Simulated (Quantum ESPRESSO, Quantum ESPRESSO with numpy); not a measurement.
## PbSe (Clausthalite): gap against imposed strain, fitted and tested on a withheld row

System: PbSe (Clausthalite), 1 Pb and 1 Se in the cell. From the study “PbSe (Clausthalite) under uniaxial strain along [110]”.

Method: DFT PBE, scalar-relativistic, plane waves, GBRV ultrasoft pseudopotentials (Quantum ESPRESSO 7.5). Settings shared by all rows: cutoff 40 Ry, 8×8×8 k-mesh, Gaussian occupations. Under compression the gap changes by -83 meV for each per cent of compression (line through 5 points, worst residual 2 meV). Under tension the gap changes by -56 meV for each per cent of tension (line through 5 points, worst residual 1 meV). Semilocal functionals usually give gaps that are too small, and light masses that are too light along with them. Spin–orbit coupling is left out, which can shift and split bands of the heavier elements.

Strain along [110] imposed, the two axes across it free; first free axis [1-10], second [001].

The table, with one value held back:

| imposed strain | gap (eV) |
| --- | --- |
| -0.02 | 0.2671 |
| -0.015 | 0.3108 |
| -0.01 | 0.3532 |
| -0.005 | 0.3940 |
| 0 | 0.4333 |
| 0.005 | ? |
| 0.01 | 0.3784 |
| 0.015 | 0.3501 |
| 0.02 | 0.3218 |

**Question.** What gap should the row at imposed strain = 0.005 hold? Fit a suitable law to the other rows.

**Law.** Strain of this kind splits degenerate edges, and another branch bounds the gap on each side of zero, so two straight lines meet in a kink at x = 0, where x is the imposed strain. In symbols, E_g = c0 + c1 min(x, 0) + c2 max(x, 0), with gap in eV.

**Fit.** Least squares on 8 rows gives c0 = 0.434822, c1 = 8.31347 and c2 = -5.64896.

| imposed strain | computed | fit | computed − fit |
| --- | --- | --- | --- |
| -0.02 | 0.2671 | 0.26855 | -0.00145 |
| -0.015 | 0.3108 | 0.31012 | 0.00068 |
| -0.01 | 0.3532 | 0.35169 | 0.00151 |
| -0.005 | 0.3940 | 0.39325 | 0.00075 |
| 0 | 0.4333 | 0.43482 | -0.00152 |
| 0.01 | 0.3784 | 0.37833 | 0.00007 |
| 0.015 | 0.3501 | 0.35009 | 0.00001 |
| 0.02 | 0.3218 | 0.32184 | -0.00004 |

The gap moves by -83.1 meV for each per cent of compression and by -56.5 meV for each per cent of tension.

**Prediction.** At imposed strain = 0.005 the law predicts 0.40658 eV. The computed value is 0.4071 eV, 0.00052 above the prediction (0.1 % of it). The row lies between fitted rows, so this is an interpolation. The miss is smaller than the rms residual of the fit, 0.00098.

Measured cost of this study's runs, whether or not they are used above (Quantum ESPRESSO's pw.x, PBE, PbSe, 2 atoms, cutoff 40 Ry), all on 4 MPI ranks of Arm Neoverse V2, shared host:

| run | k-mesh | dense mesh | runs | wall time |
| --- | --- | --- | --- | --- |
| SCF | 6×6×6 | – | 1 | 3.2 s |
| cell relaxation | 8×8×8 | – | 1 | 30 s |
| SCF | 8×8×8 | – | 19 | 5.8 to 13 s each |
| states at fixed density | 14×14×14 | 14×14×14 | 1 | 25 s |
| bands at fixed density | – | – | 18 | 9.8 to 34 s each |
| states at fixed density | 8×8×8 | 8×8×8 | 8 | 22 to 23 s each |

Each time is that of one step. Some steps read the files of earlier runs, which need not all be listed here.

[Hosts, paths, dates, database ids (printed as entryN), source tags and the programs' standing remarks are cut or masked in the printed files.]
